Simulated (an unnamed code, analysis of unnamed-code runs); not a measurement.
# SnO2(100): segregation of Ta_Sn

How does the energy of Ta_Sn change with depth under the (100) face of SnO2? Model: a cell of 72 host atoms with 1 Sn taken out and 1 Ta put in, a symmetric slab with vacuum.

Calculated with the unnamed code; plane-wave PAW DFT, PBEsol; a slab with vacuum, neutral defects.

## (1) Set-up

The cell holds 72 atoms: 23 Sn, 48 O and 1 Ta. Cell: a = 9.623 Å, b = 9.530 Å, c = 22.000 Å, α = 90.0°, β = 90.0°, γ = 90.0°. It derives from SnO2 (space group P4_2/mnm), repeated 3×2×1. Vacuum lies along c. Nearest the centre at fractional (0.666, 0.488, 0.663): Ta40 at 0.00 Å, O58 at 2.01 Å, O34 at 2.01 Å, O36 at 2.03 Å, O45 at 2.13 Å, O69 at 2.13 Å, Sn16 at 3.21 Å, Sn64 at 3.21 Å.

As a file:

```xyz
72
Lattice="0.0000 9.6225 0.0000 -9.5296 0.0000 0.0000 0.0000 0.0000 22.0000" Properties=species:S:1:pos:R:3
Sn   -2.2633    1.6021    7.4040
Sn    0.0622    3.2063    9.8088
Sn   -2.3205    1.6024   12.1919
Sn    0.1189    3.2073   14.5969
O    -0.9308    1.6025    8.9374
O    -3.7422    1.6026   10.6939
O    -1.6473    3.2059    6.3629
O    -3.3968    3.2062    8.2335
O    -1.0143    1.6031   13.7666
O    -4.0294    1.6020   15.6379
O    -1.3595    3.2063   11.3067
O    -3.3133    3.2061   13.0633
Sn   -7.0285    1.6030    7.4038
Sn   -4.7029    3.2064    9.8085
Sn   -7.0851    1.6029   12.1924
Sn   -4.6457    3.2058   14.5968
O    -5.6956    1.6026    8.9367
O    -8.5066    1.6027   10.6941
O    -6.4135    3.2067    6.3619
O    -8.1617    3.2066    8.2336
O    -5.7792    1.6024   13.7676
O    -8.7964    1.6037   15.6388
O    -6.1243    3.2063   11.3066
O    -8.0777    3.2067   13.0638
Sn   -2.2630    4.8097    7.4043
Sn    0.0622    6.4139    9.8090
Sn   -2.3205    4.8099   12.1920
Sn    0.1187    6.4148   14.5967
O    -0.9309    4.8101    8.9379
O    -3.7421    4.8101   10.6939
O    -1.6470    6.4133    6.3631
O    -3.3971    6.4135    8.2333
O    -1.0149    4.8104   13.7674
O    -4.0315    4.8095   15.6389
O    -1.3591    6.4137   11.3071
O    -3.3131    6.4136   13.0635
Sn   -7.0285    4.8105    7.4036
Sn   -4.7030    6.4138    9.8085
Sn   -7.0851    4.8103   12.1921
Ta   -4.6459    6.4133   14.5967
O    -5.6959    4.8102    8.9370
O    -8.5065    4.8101   10.6941
O    -6.4139    6.4144    6.3618
O    -8.1616    6.4142    8.2338
O    -5.7788    4.8098   13.7666
O    -8.7949    4.8113   15.6379
O    -6.1244    6.4141   11.3066
O    -8.0780    6.4142   13.0635
Sn   -2.2633    8.0170    7.4043
Sn    0.0621    9.6214    9.8089
Sn   -2.3205    8.0174   12.1920
Sn    0.1185    9.6223   14.5969
O    -0.9309    8.0175    8.9376
O    -3.7418    8.0174   10.6936
O    -1.6490    9.6207    6.3619
O    -3.3966    9.6211    8.2339
O    -1.0146    8.0180   13.7668
O    -4.0303    8.0169   15.6383
O    -1.3595    9.6213   11.3067
O    -3.3135    9.6211   13.0631
Sn   -7.0285    8.0181    7.4038
Sn   -4.7028    9.6213    9.8087
Sn   -7.0852    8.0179   12.1924
Sn   -4.6455    9.6208   14.5970
O    -5.6956    8.0178    8.9369
O    -8.5067    8.0178   10.6942
O    -6.4139    9.6218    6.3618
O    -8.1621    9.6216    8.2335
O    -5.7793    8.0174   13.7674
O    -8.7965    8.0187   15.6388
O    -6.1243    9.6215   11.3067
O    -8.0777    9.6218   13.0641
```

The cell's shortest repeat is 9.5 Å.

## (2) The clean slab

The slab is cut stoichiometric, symmetric and without a dipole, at the in-plane lattice of the database's bulk structure, and all its atoms relax. Miller indices refer to pymatgen's conventional standard cell, whose axes can be ordered otherwise than in the space-group symbol.

The input, slab/input.yaml:

```yaml
crystal:
  lattice:
    - [0.0, 3.2075, 0.0]
    - [-4.764818, 0.0, 0.0]
    - [0.0, 0.0, 22.0]
  atoms:
    - { symbol: Sn, position: [0.5, 0.5, 0.337563] }
    - { symbol: Sn, position: [1.0, 0.0, 0.4458543] }
    - { symbol: Sn, position: [0.5, 0.5, 0.5541457] }
    - { symbol: Sn, position: [1.0, 0.0, 0.662437] }
    - { symbol: O, position: [0.5, 0.1940277, 0.4038313] }
    - { symbol: O, position: [0.5, 0.8059723, 0.4878774] }
    - { symbol: O, position: [1.0, 0.3059723, 0.29554] }
    - { symbol: O, position: [1.0, 0.6940277, 0.3795861] }
    - { symbol: O, position: [0.5, 0.1940277, 0.6204139] }
    - { symbol: O, position: [0.5, 0.8059723, 0.70446] }
    - { symbol: O, position: [1.0, 0.3059723, 0.5121226] }
    - { symbol: O, position: [1.0, 0.6940277, 0.5961687] }
basis:
  ecutwfc: 420
  xc_grid: 2
hamiltonian:
  xc: pbesol
  pseudopotentials: { kind: paw, paw: { folder: soft_1 }, xc_functional: pbe }
kpoints:
  mp_grid: { grid: [3, 2, 1] }
scf:
  occupations: { method: fermi_dirac, width: 0.01 }
  max_iter: 100
relax:
  f_tol: 0.01
  max_steps: 100
  random_displacement: { amplitude: 0.03, seed: 73 }
output:
  forces: true
  eigenvalues: true
```

Run with:

```console
dft run input.yaml --threads 32 --pin off --max-ram 84787MiB --backend cuda --events-out ev --progress --plain --runs-dir out --max-vram 78GiB
```

Numbers of over 12 decimals in the logs are rounded to 6 here.

The program printed:

```text
[...]
Engine: dft, aarch64-unknown-linux-gnu
[...]
Pseudopotential: Sn, paw, valence charge 14, recommended cutoff 420 eV (normal), soft_1/Sn.paw
Pseudopotential: O, paw, valence charge 6, recommended cutoff 420 eV (normal), soft_1/O.paw
Functional definition: PBEsol
[...]
Crystal: 12 atoms, lattice volume = 336.229 Å³
Basis set: ecut = 420 eV, 6605 PW (Γ), exchange–correlation on 48×64×300 points (8 copies of the dense FFT grid, shifted against one another)
Bands: 64, of which v1, the nominal top of the filled ones, is band 52 counted from 1 (51 counted from 0)
[...]
k-points: 4 of 6 (time reversal used)
[...]
Functional: x = pbesol(κ = 0.804, μ = 0.123457), c = pbesol(β = 0.046)
SCF iter   1: F=—  HF=-28295.318793 eV  |F-HF|=—  |Δ(HF+E_count)|=         —  Δρ=1.07e-1  dr2=4.22e1  ethr=3.10e-3  ⟨swp⟩=7.5  Hψ=1218  notcnv=0  defer=2
[...]
SCF iter   2: F=—  HF=-28283.815218 eV  |F-HF|=—  |Δ(HF+E_count)|=   1.45e-1  Δρ=6.56e-3  dr2=1.09e-1  ethr=5.29e-4  ⟨swp⟩=2.8  Hψ=333  notcnv=0  defer=27
[...]
SCF iter   7: F=-28283.787740 eV  HF=-28283.787750 eV  |F-HF|=1.02e-5  |Δ(HF+E_count)|=   2.76e-5  Δρ=7.46e-5  dr2=1.62e-5  ethr=3.44e-8  ⟨swp⟩=8.8  Hψ=1042  notcnv=0
SCF 2 converged in 7 iterations: F = -28283.787740 eV  dr2 = 1.62e-5
[...]
SCF 7 converged in 6 iterations: F = -28283.875984 eV  dr2 = 5.33e-8
relax step   7: F+E_penalty+E_count = -28283.87598434 eV  Δ(F+E_penalty+E_count) = -3.517e-4 eV  max|allowed force component| = 9.016e-3 eV/Å  Δτ_max = 0.0126 Å  (6 SCF iters, accepted)
SCF converged after 6 iterations
[...]
--- Forces (eV/Å), atoms counted from 1 ---
[...]
--- Band table (eV) ---
[...]
--- Relaxed structure (7 steps of the walk, 7 accepted, 0 SCFs on fresh bases) ---
[...]
```

Run time: 4.8 s. Hardware: 1 × NVIDIA GB200 with 32 threads of Arm Neoverse V2, shared host; peak memory 1.1 GiB.

Relaxation path:

```csv
step,energy less that of the first step (eV),largest force component (eV/Å)
1,0.0000,2.0023
2,-0.4659,0.7139
3,-0.5421,0.2706
4,-0.5511,0.1074
5,-0.5532,0.0233
6,-0.5538,0.0182
7,-0.5541,0.0090
```

The atoms that moved most (Å, from the sites as typed, ahead of the random displacement):

```csv
atom,dx,dy,dz,length
O10,-0.191,0.000,0.142,0.237
O7,-0.191,0.000,-0.142,0.237
O9,-0.087,0.000,0.116,0.145
O8,-0.087,0.000,-0.116,0.145
Sn1,0.121,0.000,-0.023,0.123
Sn4,0.121,0.000,0.023,0.123
O6,0.097,0.000,-0.038,0.104
O11,0.097,0.000,0.038,0.104
```

Final coordinates:

```
Sn O
1.0
     0.00000    3.20750    0.00000
    -4.76482    0.00000    0.00000
     0.00000    0.00000   22.00000
Sn O
4 8
Cartesian
  -2.2630 1.6027 7.4034
  0.0622 3.2064 9.8087
  -2.3202 1.6026 12.1921
  0.1194 3.2064 14.5974
  -0.9296 1.6027 8.9361
  -3.7444 1.6027 10.6961
  -1.6497 3.2064 6.3608
  -3.3949 3.2064 8.2355
  -1.0125 1.6026 13.7653
  -4.0322 1.6026 15.6400
  -1.3620 3.2064 11.3046
  -3.3119 3.2064 13.0646
```

With the common shift taken out, atoms move by up to 0.24 Å from the bulk-cut sites, and by up to 0.14 Å along the normal.

On a dense mesh the slab's energy differs by 14 meV an atom, so the sampling is kept; the layers are compared at one sampling, where most of this error should cancel, which was not tested.

## (3) Does the supercell reconstruct?

The clean supercell is relaxed from displaced atoms, since a reconstruction that only the larger cell allows would otherwise be counted to the defect.

The input, pristine.relax/input.yaml:

```yaml
crystal:
  lattice:
    - [0.0, 9.6225, 0.0]
    - [-9.529636, 0.0, 0.0]
    - [0.0, 0.0, 22.0]
  atoms:
    - { symbol: Sn, position: [0.16655481, 0.23746835, 0.33651622] }
    - { symbol: Sn, position: [0.33322181, -0.0065288, 0.4458478] }
    - { symbol: Sn, position: [0.16655222, 0.24347143, 0.55418662] }
    - { symbol: Sn, position: [0.33321512, -0.01253044, 0.66351799] }
[... 62 atom lines left out ...]
    - { symbol: O, position: [0.99988806, 0.67311562, 0.28912504] }
    - { symbol: O, position: [0.99988927, 0.85624355, 0.37434025] }
    - { symbol: O, position: [0.83321768, 0.60624368, 0.62569413] }
    - { symbol: O, position: [0.83321433, 0.92312154, 0.7109103] }
    - { symbol: O, position: [0.99988558, 0.64292545, 0.5138474] }
    - { symbol: O, position: [0.99988504, 0.84754115, 0.59384716] }
basis:
  ecutwfc: 420
  xc_grid: 2
hamiltonian:
  xc: pbesol
  pseudopotentials: { kind: paw, paw: { folder: soft_1 }, xc_functional: pbe }
kpoints:
  mp_grid: { grid: [1, 1, 1] }
scf:
  occupations: { method: fermi_dirac, width: 0.01 }
  max_iter: 80
output:
  forces: true
relax:
  f_tol: 0.015
  max_steps: 80
  random_displacement: { amplitude: 0.05, seed: 82 }
```

The program printed:

```text
[...]
Crystal: 72 atoms, lattice volume = 2017.376 Å³
Basis set: ecut = 420 eV, 39419 PW (Γ), exchange–correlation on 144×128×300 points (8 copies of the dense FFT grid, shifted against one another)
Bands: 384, of which v1, the nominal top of the filled ones, is band 312 counted from 1 (311 counted from 0)
[...]
k-points: 1
[...]
relax step   1: F+E_penalty+E_count = -169701.89424263 eV  Δ(F+E_penalty+E_count) = +0.000e0 eV  max|allowed force component| = 2.495e0 eV/Å  Δτ_max = 0.0000 Å  (11 SCF iters, dr2 threshold 5.63e-6 eV [...]
[...]
SCF iter   2: F=—  HF=-169703.034486 eV  |F-HF|=—  |Δ(HF+E_count)|=   3.19e-1  Δρ=4.82e-3  dr2=3.96e-1  ethr=1.94e-4  ⟨swp⟩=3.0  Hψ=499  notcnv=0  defer=68
[...]
SCF iter   7: F=-169702.945740 eV  HF=-169702.945767 eV  |F-HF|=2.65e-5  |Δ(HF+E_count)|=   2.37e-5  Δρ=6.02e-5  dr2=5.60e-5  ethr=1.60e-8  ⟨swp⟩=3.0  Hψ=1556  notcnv=0
SCF 2 converged in 7 iterations: F = -169702.945740 eV  dr2 = 5.60e-5
[...]
SCF 5 converged in 8 iterations: F = -169703.256006 eV  dr2 = 2.57e-8
relax step   5: F+E_penalty+E_count = -169703.25600622 eV  Δ(F+E_penalty+E_count) = -2.021e-3 eV  max|allowed force component| = 3.408e-3 eV/Å  Δτ_max = 0.0140 Å  (8 SCF iters, accepted)
SCF converged after 8 iterations
[...]
```

Run time: 3.7 s. Hardware: 1 × NVIDIA GB200 with 32 threads; peak memory 1.2 GiB.

Atoms end at most 0.00 Å from the small cell's positions, so the small cell's structure is at least a local minimum.

## (4) The defect, layer by layer

Each layer's defect is relaxed from random displacements. Layer 1 is shown in full.

The input, layer1_M1.relax/input.yaml:

```yaml
crystal:
  lattice:
    - [0.0, 9.6225, 0.0]
    - [-9.529636, 0.0, 0.0]
    - [0.0, 0.0, 22.0]
  atoms:
    - { symbol: Sn, position: [0.16649977, 0.23750078, 0.33654719] }
    - { symbol: Sn, position: [0.33321273, -0.0065228, 0.44585504] }
    - { symbol: Sn, position: [0.16652769, 0.24350093, 0.554179] }
    - { symbol: Sn, position: [0.33331417, -0.01247195, 0.6634946] }
    - { symbol: O, position: [0.16654194, 0.09767847, 0.40624663] }
    - { symbol: O, position: [0.16655181, 0.392687, 0.48608807] }
    - { symbol: O, position: [0.33317136, 0.1728577, 0.28922122] }
    - { symbol: O, position: [0.33320011, 0.35644814, 0.37424821] }
    - { symbol: O, position: [0.16659657, 0.10643277, 0.6257549] }
    - { symbol: O, position: [0.16648419, 0.4228329, 0.71081315] }
    - { symbol: O, position: [0.33320926, 0.14266268, 0.51394057] }
    - { symbol: O, position: [0.33318895, 0.34768462, 0.59378519] }
    - { symbol: Sn, position: [0.16658405, 0.73753967, 0.33653761] }
    - { symbol: Sn, position: [0.33321432, 0.49350746, 0.44584154] }
    - { symbol: Sn, position: [0.16657342, 0.74348019, 0.55419997] }
    - { symbol: Sn, position: [0.33315737, 0.48750183, 0.66349041] }
    - { symbol: O, position: [0.16654223, 0.59766751, 0.40621558] }
    - { symbol: O, position: [0.16655246, 0.8926476, 0.48609628] }
    - { symbol: O, position: [0.33324597, 0.67300519, 0.28917855] }
    - { symbol: O, position: [0.33323924, 0.85645307, 0.37425629] }
    - { symbol: O, position: [0.16652341, 0.60644777, 0.62579856] }
    - { symbol: O, position: [0.16665825, 0.92305763, 0.71085588] }
    - { symbol: O, position: [0.33321346, 0.64266194, 0.51393626] }
    - { symbol: O, position: [0.33324722, 0.84764214, 0.59380803] }
    - { symbol: Sn, position: [0.49983556, 0.2374717, 0.33655733] }
    - { symbol: Sn, position: [0.66655552, -0.00653211, 0.44586244] }
    - { symbol: Sn, position: [0.49985827, 0.24350153, 0.55418286] }
    - { symbol: Sn, position: [0.66664766, -0.0124568, 0.66348834] }
    - { symbol: O, position: [0.49988283, 0.09768676, 0.40626712] }
    - { symbol: O, position: [0.49988305, 0.39267557, 0.4860847] }
    - { symbol: O, position: [0.66649137, 0.17282453, 0.2892317] }
    - { symbol: O, position: [0.66650768, 0.35647743, 0.37423902] }
    - { symbol: O, position: [0.49991101, 0.10649479, 0.6257914] }
    - { symbol: O, position: [0.49981595, 0.42305071, 0.71085827] }
    - { symbol: O, position: [0.66653119, 0.14261743, 0.51396061] }
    - { symbol: O, position: [0.66652036, 0.34766457, 0.59379729] }
    - { symbol: Sn, position: [0.49992149, 0.73753944, 0.33652821] }
    - { symbol: Sn, position: [0.66654652, 0.49351798, 0.44584068] }
    - { symbol: Sn, position: [0.49990638, 0.74348353, 0.55418702] }
    - { symbol: Ta, position: [0.666489, 0.48751647, 0.66348726] }
    - { symbol: O, position: [0.49988876, 0.5977046, 0.40622931] }
    - { symbol: O, position: [0.49988077, 0.892636, 0.48609519] }
    - { symbol: O, position: [0.66660337, 0.67304298, 0.28917268] }
    - { symbol: O, position: [0.66658193, 0.85644495, 0.37426539] }
    - { symbol: O, position: [0.49985283, 0.60640532, 0.62575356] }
    - { symbol: O, position: [0.50000445, 0.92290311, 0.71081532] }
    - { symbol: O, position: [0.66657446, 0.64266687, 0.51393688] }
    - { symbol: O, position: [0.666586, 0.84767629, 0.59379557] }
    - { symbol: Sn, position: [0.83315579, 0.23749756, 0.33655823] }
    - { symbol: Sn, position: [0.99988339, -0.00651349, 0.44586003] }
    - { symbol: Sn, position: [0.83319484, 0.24350139, 0.55417988] }
    - { symbol: Sn, position: [0.99998037, -0.01243169, 0.66349393] }
    - { symbol: O, position: [0.83320478, 0.09768153, 0.40625469] }
    - { symbol: O, position: [0.83319552, 0.39264463, 0.48607465] }
    - { symbol: O, position: [0.99981536, 0.17303839, 0.28917585] }
    - { symbol: O, position: [0.99985403, 0.35642582, 0.37426998] }
    - { symbol: O, position: [0.83325884, 0.10646554, 0.62576483] }
    - { symbol: O, position: [0.83314256, 0.4229251, 0.71083348] }
    - { symbol: O, position: [0.99987466, 0.14265679, 0.51394132] }
    - { symbol: O, position: [0.99985769, 0.34770893, 0.59377637] }
    - { symbol: Sn, position: [0.83326334, 0.73754486, 0.33653726] }
    - { symbol: Sn, position: [0.99987994, 0.4934937, 0.4458501] }
    - { symbol: Sn, position: [0.83324542, 0.74348739, 0.55419816] }
    - { symbol: Sn, position: [0.99982522, 0.48748436, 0.66350118] }
    - { symbol: O, position: [0.83323239, 0.59767552, 0.40622382] }
    - { symbol: O, position: [0.83323772, 0.89265422, 0.48610178] }
    - { symbol: O, position: [0.99992752, 0.67304824, 0.28917052] }
    - { symbol: O, position: [0.99990398, 0.85649507, 0.37424906] }
    - { symbol: O, position: [0.83318956, 0.60645155, 0.62578883] }
    - { symbol: O, position: [0.83333114, 0.92307201, 0.71085558] }
    - { symbol: O, position: [0.99990097, 0.64266343, 0.51394099] }
    - { symbol: O, position: [0.99992464, 0.84764227, 0.59382115] }
basis:
  ecutwfc: 420
  xc_grid: 2
hamiltonian:
  xc: pbesol
  pseudopotentials: { kind: paw, paw: { folder: soft_1 }, xc_functional: pbe }
kpoints:
  mp_grid: { grid: [1, 1, 1] }
magnetization:
  spin_polarized: true
  initial_magnetization: 1
  spin_locking: { lock_magnetization: hard }
scf:
  occupations: { method: fermi_dirac, width: 0.01 }
  max_iter: 80
output:
  forces: true
relax:
  f_tol: 0.03
  max_steps: 90
  random_displacement: { amplitude: 0.05, seed: 74 }
```

The program printed:

```text
[...]
Crystal: 72 atoms, lattice volume = 2017.376 Å³
Basis set: ecut = 420 eV, 39419 PW (Γ), exchange–correlation on 144×128×300 points (8 copies of the dense FFT grid, shifted against one another)
Bands: 384, of which v1, the nominal top of the filled ones, is band 312 counted from 1 (311 counted from 0)
[...]
k-points: 1
[...]
SCF iter   2: F=—  HF=-173507.178806 eV  |F-HF|=—  |Δ(HF+E_count)|=    8.08e1  Δρ=1.95e-2 (↑1.92e-2 ↓1.95e-2)  dr2=3.51e1  dr2_m=9.50e-3  M=1.000 μB ∫|m|=1.023 μB  β_m=0.47  ethr=3.10e-3  ⟨swp⟩=3.0  H [...]
[...]
SCF iter  11: F=-173562.709433 eV  HF=-173562.709433 eV  |F-HF|=2.81e-7  |Δ(HF+E_count)|=   1.35e-6  Δρ=2.59e-6 (↑1.88e-6 ↓2.59e-6)  dr2=3.87e-7  dr2_m=1.22e-8  M=1.000 μB ∫|m|=1.114 μB  ethr=2.25e-10 [...]
SCF 1 converged in 11 iterations: F = -173562.709433 eV  dr2 = 3.87e-7
[...]
relax step   1: F+E_penalty+E_count = -173562.70943311 eV  Δ(F+E_penalty+E_count) = +0.000e0 eV  max|allowed force component| = 3.509e0 eV/Å  Δτ_max = 0.0000 Å  (11 SCF iters, dr2 threshold 2.25e-5 eV [...]
[...]
SCF 2 converged in 7 iterations: F = -173564.724678 eV  dr2 = 1.47e-5
[...]
SCF 6 converged in 7 iterations: F = -173565.084102 eV  dr2 = 1.45e-8
relax step   6: F+E_penalty+E_count = -173565.08410174 eV  Δ(F+E_penalty+E_count) = -6.798e-4 eV  max|allowed force component| = 1.454e-2 eV/Å  Δτ_max = 0.0062 Å  (7 SCF iters, accepted)
SCF converged after 7 iterations
[...]
```

It took 10 s on 1 × NVIDIA GB200 with 32 threads; peak memory 1.7 GiB.

[end of part 1 of 2]

[Logs are printed without paths, hosts, clocks, repeated set-up lines and the standing remarks that a program may print on its own settings, such as how far it seeks lower states.]

[Hosts, paths, dates, database ids (printed as entryN), source tags and the programs' standing remarks are cut or masked in the printed files.]

[Maps of the electrostatic potential energy from the unnamed code leave out the sawtooth potential of an applied field or a dipole correction, so their vacuum need not be flat.]
